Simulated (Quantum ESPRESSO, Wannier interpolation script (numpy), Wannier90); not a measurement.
# NiHg: spin Hall conductivity from Wannier functions, part 2 of 2

Aim: the intrinsic spin Hall conductivity of NiHg and its change with filling.

Quantum ESPRESSO and Wannier90; PBE, plane waves, spinors with spin–orbit coupling; Wannier interpolation.

So far. Step 2 (SCF on spinors): The moments are lost.

### Step 7. Check of the interpolation

Level of this step: PBE plane-wave DFT on spinors with spin-orbit coupling, PseudoDojo norm-conserving fully relativistic potentials; Wannier interpolation (Wannier90).

Before any sum the model is held against the path.

Input file w.win:

```
(the same file with)
geninterp = true
```

Command:

```bash
$ OMP_NUM_THREADS=1 postw90.x w > geninterp.out
```

The program printed:

```text
[excerpt: banners, tables of k-points and intermediate centres left out]
                                    SYSTEM
                                    ------
                              Lattice Vectors (Ang)
                    a_1     2.983991   0.000000   0.000000
                    a_2     0.000000   2.983991   0.000000
                    a_3     0.000000   0.000000   3.140000
                   Unit Cell Volume:      27.95919  (Ang^3)
                        Reciprocal-Space Vectors (Ang^-1)
                    b_1     2.105632   0.000000   0.000000
                    b_2     0.000000   2.105632   0.000000
                    b_3     0.000000   0.000000   2.001014
 *----------------------------------------------------------------------------*
 |   Site       Fractional Coordinate          Cartesian Coordinate (Ang)     |
 +----------------------------------------------------------------------------+
 | ni   1   0.50000   0.50000   0.50000   |    1.49200   1.49200   1.57000    |
 | hg   1   0.00000   0.00000   0.00000   |    0.00000   0.00000   0.00000    |
 *----------------------------------------------------------------------------*
 *-------------------------------- POSTW90 -----------------------------------*
 |  Number of Wannier Functions               :                36             |
 |  Number of electrons per state             :                 1             |
 |  Scissor shift applied to conduction bands :             0.000             |
 |  Number of valence bands                   :       not defined             |
 |  Fermi energy (eV)                         :             0.000             |
 |  Output verbosity (1=low, 5=high)          :                 1             |
 |  Timing Level (1=low, 5=high)              :                 1             |
[... cut ...]
 *----------------------------------------------------------------------------*
 *----------------------------------------------------------------------------*
 *------------------------Generic Band Interpolation--------------------------*
 |  Compute Properties at given k-points      :                 T             |
 |  Calculate band gradients                  :                 F             |
 |  Write data into a single file             :                 T             |
 *----------------------------------------------------------------------------*
 *---------------------------------- K-MESH ----------------------------------*
 +----------------------------------------------------------------------------+
 |                    Distance to Nearest-Neighbour Shells                    |
 |                    ------------------------------------                    |
 |          Shell             Distance (Ang^-1)          Multiplicity         |
 |          -----             -----------------          ------------         |
 +----------------------------------------------------------------------------+
 | The b-vectors are chosen automatically                                     |
 | The following shells are used:                       1,  2                 |
 +----------------------------------------------------------------------------+
 |                        Shell   # Nearest-Neighbours                        |
 |                        -----   --------------------                        |
 |                          1               2                                 |
 |                          2               4                                 |
 +----------------------------------------------------------------------------+
 | Completeness relation is fully satisfied [Eq. (B1), PRB 56, 12847 (1997)]  |
 +----------------------------------------------------------------------------+
 |                  b_k Vectors (Ang^-1) and Weights (Ang^2)                  |
 |                  ----------------------------------------                  |
 |            No.         b_k(x)      b_k(y)      b_k(z)        w_b           |
 |            ---        --------------------------------     --------        |
 +----------------------------------------------------------------------------+
 |                           b_k Directions (Ang^-1)                          |
 |                           -----------------------                          |
 |            No.           x           y           z                         |
 |            ---        --------------------------------                     |
 +----------------------------------------------------------------------------+
 Reading restart information from file w.chk :
 written on   at 21:54:07 ... done
 *---------------------------------------------------------------------------*
 |                      Generic Band Interpolation routines                  |
 *---------------------------------------------------------------------------*
 |                                All done.                                  |
 *---------------------------------------------------------------------------*
 *===========================================================================*
 *===========================================================================*
 All done: postw90 exiting
```

Wannier model against the run's bands. Electronic bands along the path, in eV, zero at the Fermi level; # counts the bands kept:

| point | #9 | #10 | #11 | #12 | #13 | #14 | #15 | #16 |
| --- | --- | --- | --- | --- | --- | --- | --- | --- |
| Γ | -0.83 | -0.83 | -0.83 | -0.83 | -0.63 | -0.62 | 5.99 | 5.99 |
| halfway | -1.43 | -1.43 | -1.23 | -1.23 | -0.91 | -0.91 | 2.45 | 2.45 |
| X | -1.84 | -1.84 | -1.58 | -1.58 | -1.10 | -1.10 | -0.22 | -0.22 |
| halfway | -1.36 | -1.36 | -1.19 | -1.19 | -0.90 | -0.90 | -0.21 | -0.21 |
| M | -0.98 | -0.98 | -0.76 | -0.76 | -0.71 | -0.71 | -0.58 | -0.58 |
| halfway | -1.57 | -1.57 | -1.36 | -1.36 | -0.76 | -0.76 | 3.69 | 3.69 |
| Γ | -0.83 | -0.83 | -0.83 | -0.83 | -0.63 | -0.62 | 5.99 | 5.99 |
| halfway | -1.32 | -1.32 | -1.17 | -1.17 | -0.88 | -0.88 | 0.86 | 0.86 |
| Z | -1.69 | -1.69 | -1.51 | -1.51 | -1.03 | -1.03 | -0.49 | -0.49 |
| halfway | -1.41 | -1.41 | -1.10 | -1.10 | -0.89 | -0.89 | -0.47 | -0.47 |
| R | -1.27 | -1.27 | -0.78 | -0.78 | -0.72 | -0.72 | -0.62 | -0.62 |

The same for DFT:

| point | #9 | #10 | #11 | #12 | #13 | #14 | #15 | #16 |
| --- | --- | --- | --- | --- | --- | --- | --- | --- |
| Γ | -0.83 | -0.83 | -0.83 | -0.83 | -0.63 | -0.63 | 4.79 | 4.79 |
| X | -1.84 | -1.84 | -1.58 | -1.58 | -1.10 | -1.10 | -0.22 | -0.22 |
| M | -0.96 | -0.96 | -0.76 | -0.76 | -0.71 | -0.71 | -0.58 | -0.58 |
| Γ | -0.83 | -0.83 | -0.83 | -0.83 | -0.63 | -0.63 | 4.79 | 4.79 |
| Z | -1.68 | -1.68 | -1.51 | -1.51 | -1.03 | -1.03 | -0.53 | -0.53 |
| R | -1.30 | -1.30 | -0.78 | -0.78 | -0.72 | -0.72 | -0.62 | -0.62 |

Numbers from this step:

```yaml
miss_along_the_path_near_the_fermi_energy_r_m_s: 0.0228 eV
miss_along_the_path_near_the_fermi_energy_largest: 0.1511 eV
```

### Step 8. Sums over the zone

The spin Berry curvature peaks sharply where spin–orbit coupling splits states near the Fermi energy, so the sum is repeated on finer meshes, and a temperature smooths the occupation step.

A script takes Wannier90's subspace and gauge as they are, with no iterations of its own, and reads the exact spin matrices. Pairs of states closer than 0.02 eV are damped in the spin and orbital sums (the key broadening serves the optics alone). Meshes are rounded to multiples of the Wannier mesh, and the results are averaged over the point group, which imposes its zeros and equalities. The key l_leaves_out drops the listed p shells from the orbital operator. Vectors are given as (σ_yz, σ_zx, σ_xy). The axis is that of the majority spin, which the programs print as a positive magnetization (up less down electrons); the magnetic moment of electrons points against their spin, so papers that count along it give the other sign.

Input file berry.in:

```
seed = w
model = wannier90
reduce_mesh = true
fermi_energy = 20.89160
temperature = 300
threads = 4
electrons = 22
meshes = 20 20 20  45 45 45  70 70 70
outer_window = 9.78 65.05
frozen_window = 9.78 23.89
l_leaves_out = 2 5  # p shells of the metals
broadening = 0.2
```

Command:

```bash
$ python berry.py berry.in
```

The program printed:

```text
Wannier interpolation of Berry-phase quantities

 bands 74, functions 36, k-points 125 (5 5 5), neighbours 6
 states in the outer window: 68 to 72; frozen: 22 to 24
 subspace: Omega_I = 22.1196 A^2 [...]; least singular value of the projections 2.14e-01; [...]; share on the trial orbitals 0.9832
 total spread 39.4749 A^2
   n      centre (A)                     spread (A^2)
   1    1.4920    1.4920    1.5700     1.6238
   2    1.4920    1.4920    1.5700     1.6238
   3    1.4920    1.4920    1.5700     1.6328
   4    1.4920    1.4920    1.5700     1.6328
   5    1.4920    1.4920    1.5700     1.6000
   6    1.4920    1.4920    1.5700     1.6000
[...]
sums are averaged over 32 operations of the point group (16 with time reversal)
 Fermi level of the model for 22 electrons at 300 K: 20.8689 eV (-23 meV from the typed one)
 model ready after 7 s

 anomalous Hall conductivity at the Fermi level (S/cm)
   mesh            T = 0: yz          zx          xy    |  T: yz          zx          xy       seconds   points summed
   20   20   20          0.0         0.0         0.0  |         0.0         0.0         0.0       6.2      8000
   45   45   45          0.0         0.0         0.0  |         0.0         0.0         0.0       7.3      9375
   70   70   70          0.0         0.0         0.0  |         0.0         0.0         0.0      27.1     36000
 mesh 20 20 20: spin Hall z:xy x:yz y:zx     306.8     296.8     300.2; orbital     642.9     630.2     681.4; Nernst   0.000   0.000   0.000
 mesh 45 45 45: spin Hall z:xy x:yz y:zx     304.7     288.3     289.3; orbital     647.2     645.4     690.3; Nernst   0.000   0.000   0.000
 mesh 70 70 70: spin Hall z:xy x:yz y:zx     303.8     289.6     291.4; orbital     646.5     644.4     688.9; Nernst   0.000   0.000   0.000
 largest part removed by the averaging on the shifted mesh 20 20 20 (noise of model and mesh): ahc 0, shc 7, ohc 20

 at the Fermi level, T = 300 K: states below 22.000, density of states 1.133 /eV a cell
[...]
plasma energies xx yy zz (eV):    6.007    6.007    6.594
[...]
spin Hall conductivity ((hbar/e) S/cm); rows current, columns field
   x         0.0        0.0        0.0
             0.0        0.0      289.6
             0.0     -291.4        0.0
   y         0.0        0.0     -289.6
             0.0        0.0        0.0
           291.4        0.0        0.0
   z         0.0      303.8        0.0
          -303.8        0.0        0.0
             0.0        0.0        0.0
 orbital (atom-centred) Hall conductivity ((hbar/e) S/cm); rows current, columns field
   x         0.0        0.0        0.0
             0.0        0.0      644.4
             0.0     -688.9        0.0
   y         0.0        0.0     -644.4
             0.0        0.0        0.0
           688.9        0.0        0.0
   z         0.0      646.5        0.0
          -646.5        0.0        0.0
             0.0        0.0        0.0
[...]
done after 48 s
```

Wall time 48 s (4 threads); peak memory 0.59 GiB.

Counting electrons on the dense mesh moves the Fermi energy by -23 meV from the typed one; the mesh and smearing of the self-consistent run and the miss of the model all enter. All sums of the script use the moved value.

The model follows the run's bands within 1.5 eV of the Fermi energy to 23 meV r.m.s. and 151 meV at worst, inside the 50 and 400 meV that were set as limits.

On the meshes from coarse to fine the spin Hall component z:xy at 300 K reads 307, 305 and 304 (hbar/e) S/cm. The last step changes it by under 1 %, so at the Fermi energy the sum has settled for this model.

T = 300 K, mesh [70, 70, 70]. Table of spin Hall conductivity by shift of the Fermi energy, zero at the neutral filling; values in (hbar/e) S/cm:

| shift of the Fermi energy (eV) | z:xy | x:yz | y:zx |
| --- | --- | --- | --- |
| -1.50 | -649 | -720 | -705 |
| -1.35 | -596 | -795 | -968 |
| -1.20 | -438 | -616 | -662 |
| -1.05 | -345 | -290 | -321 |
| -0.95 | -216 | -142 | -185 |
| -0.80 | 199 | 319 | 249 |
| -0.65 | 655 | 737 | 735 |
| -0.50 | 420 | 498 | 523 |
| -0.35 | 361 | 408 | 421 |
| -0.20 | 345 | 357 | 363 |
| -0.05 | 316 | 306 | 309 |
| 0.00 | 304 | 290 | 291 |
| 0.05 | 290 | 274 | 276 |
| 0.20 | 252 | 232 | 232 |
| 0.35 | 217 | 198 | 198 |
| 0.50 | 189 | 172 | 171 |
| 0.65 | 166 | 151 | 150 |
| 0.80 | 148 | 136 | 134 |
| 0.95 | 133 | 123 | 121 |
| 1.05 | 125 | 115 | 114 |
| 1.20 | 115 | 105 | 103 |
| 1.35 | 105 | 94.7 | 92.6 |
| 1.50 | 96.9 | 85.4 | 82.9 |

### Step 9. Spin Hall conductivity by postw90

postw90 gives one component by its own formula, as a check of size and sign.

Input file w.win:

```
(the same file with)
berry = true
berry_task = shc
shc_method = qiao
berry_kmesh = 20 20 20
shc_alpha = 1
shc_beta = 2
shc_gamma = 3
kubo_adpt_smr = false
kubo_smr_fixed_en_width = 0.02
fermi_energy_min = 19.8916
fermi_energy_max = 21.8916
fermi_energy_step = 0.1
```

Command:

```bash
$ OMP_NUM_THREADS=1 mpirun -n 4 postw90.x w > shc.out
```

The program printed:

```text
[excerpt: banners, tables of k-points and intermediate centres left out]
                                    SYSTEM
                                    ------
                              Lattice Vectors (Ang)
                    a_1     2.983991   0.000000   0.000000
                    a_2     0.000000   2.983991   0.000000
                    a_3     0.000000   0.000000   3.140000
                   Unit Cell Volume:      27.95919  (Ang^3)
                        Reciprocal-Space Vectors (Ang^-1)
                    b_1     2.105632   0.000000   0.000000
                    b_2     0.000000   2.105632   0.000000
                    b_3     0.000000   0.000000   2.001014
 *----------------------------------------------------------------------------*
 |   Site       Fractional Coordinate          Cartesian Coordinate (Ang)     |
 +----------------------------------------------------------------------------+
 | ni   1   0.50000   0.50000   0.50000   |    1.49200   1.49200   1.57000    |
 | hg   1   0.00000   0.00000   0.00000   |    0.00000   0.00000   0.00000    |
 *----------------------------------------------------------------------------*
 *-------------------------------- POSTW90 -----------------------------------*
 |  Number of Wannier Functions               :                36             |
 |  Number of electrons per state             :                 1             |
 |  Scissor shift applied to conduction bands :             0.000             |
 |  Number of valence bands                   :       not defined             |
 |  Fermi energy     :      21 steps from   19.892 to   21.892 eV             |
 |  Output verbosity (1=low, 5=high)          :                 1             |
 |  Timing Level (1=low, 5=high)              :                 1             |
[... cut ...]
 +----------------------------------------------------------------------------+
 | Completeness relation is fully satisfied [Eq. (B1), PRB 56, 12847 (1997)]  |
 +----------------------------------------------------------------------------+
 |                  b_k Vectors (Ang^-1) and Weights (Ang^2)                  |
 |                  ----------------------------------------                  |
 |            No.         b_k(x)      b_k(y)      b_k(z)        w_b           |
 |            ---        --------------------------------     --------        |
 +----------------------------------------------------------------------------+
 |                           b_k Directions (Ang^-1)                          |
 |                           -----------------------                          |
 |            No.           x           y           z                         |
 |            ---        --------------------------------                     |
 +----------------------------------------------------------------------------+
 Reading restart information from file w.chk :
 written on   at 21:54:07 ... done
 Reading overlaps from w.mmn in get_AA_R
 Reading spin matrices from w.spn in get_SS_R : Created
 Reading spin matrices from w.spn in get_SHC_R : Created
 Reading overlaps from w.mmn in get_SHC_R
 Properties calculated in module  b e r r y
   * Spin Hall Conductivity
     Qiao's SHC (Phys.Rev.B 98.214402)
     Fermi energy scan
 Calculation started
   k-points       wall      diff
 Interpolation grid: 20 20 20
 Using fixed smearing
       fixed smearing width    0.020 eV
 Output data files related to Spin Hall conductivity:
   * w-shc-fermiscan.dat
 All done: postw90 exiting
```

T = 0 K, mesh [20, 20, 20]. Table of spin Hall conductivity, z:xy by shift of the Fermi energy, zero at the Fermi energy typed for the model:

```csv
shift of the Fermi energy (eV),"spin Hall conductivity, z:xy ((hbar/e) S/cm)"
-1.000,-287
-0.900,-335
-0.800,253
-0.700,773
-0.600,489
-0.500,329
-0.400,344
-0.300,350
-0.200,300
-0.100,296
0.000,306
0.100,239
0.200,240
0.300,207
0.400,190
0.500,165
0.600,121
0.700,127
0.800,89.4
0.900,109
1.000,66.4
```

The scan is centred on the Fermi energy typed for the model. At zero temperature and on this coarse mesh it is a rough check: at zero shift it gives 306, and the dense sum at 300 K gave 304 for this component, at a Fermi energy moved by -23 meV.

### Step 10. Size in conductance quanta

The volume an atom is 13.98 Å³, and its cube root, d = 2.41 Å, serves as a length scale. One conductance quantum over that length gives (e²/h)/d = 3.874×10⁻⁵ S / 2.41×10⁻⁸ cm = 1607 S/cm. The computed 304 (ħ/e) × S/cm is 0.19 of that. For a sample with a resistivity of 50 μΩ cm (σ = 2×10⁴ S/cm, a value assumed for the example) the spin Hall angle, θ = (2e/ħ) σ_s/σ, would be 2 × 304/20000 = 3.0 %; authors who leave out the factor 2 quote half of that.

### Step 11. Summary of results

```json
{
 "state": "non-magnetic",
 "spin Hall conductivity z:xy (spin:current,field) at 300 K": "304 (hbar/e) S/cm",
 "Wannier functions": "36, miss along the path 23 meV r.m.s. near the Fermi energy"
}
```

What this shows: The spin Hall conductivity z:xy is 304 (hbar/e) S/cm. Within ±1.0 eV this spin Hall component is largest in size, about 655, with the Fermi energy shifted by -0.65 eV, and it changes sign in that range; away from zero shift the mesh wasn't checked. Only the intrinsic part is computed; wherever there are carriers, scattering adds side-jump and skew parts of either sign. The typed moments were lost or fell under 0.15 μB, so the values are those of a state taken as non-magnetic.

[Logs and program files are shortened in this print: banners, set-up blocks, solver, clock and traceback lines can be left out without a mark of their own.]

[Logs are printed without paths, hosts, clocks, repeated set-up lines and the standing remarks that a program may print on its own settings, such as how far it seeks lower states.]

[Hosts, paths, dates, database ids (printed as entryN), source tags and the programs' standing remarks are cut or masked in the printed files.]

[Where a cell is said to come from a database of computed structures, the database is the Materials Project.]

[Lattice constants of own cells that a recipe calls measured were typed without a cited source.]

[This study's Quantum ESPRESSO runs used version 7.5.]
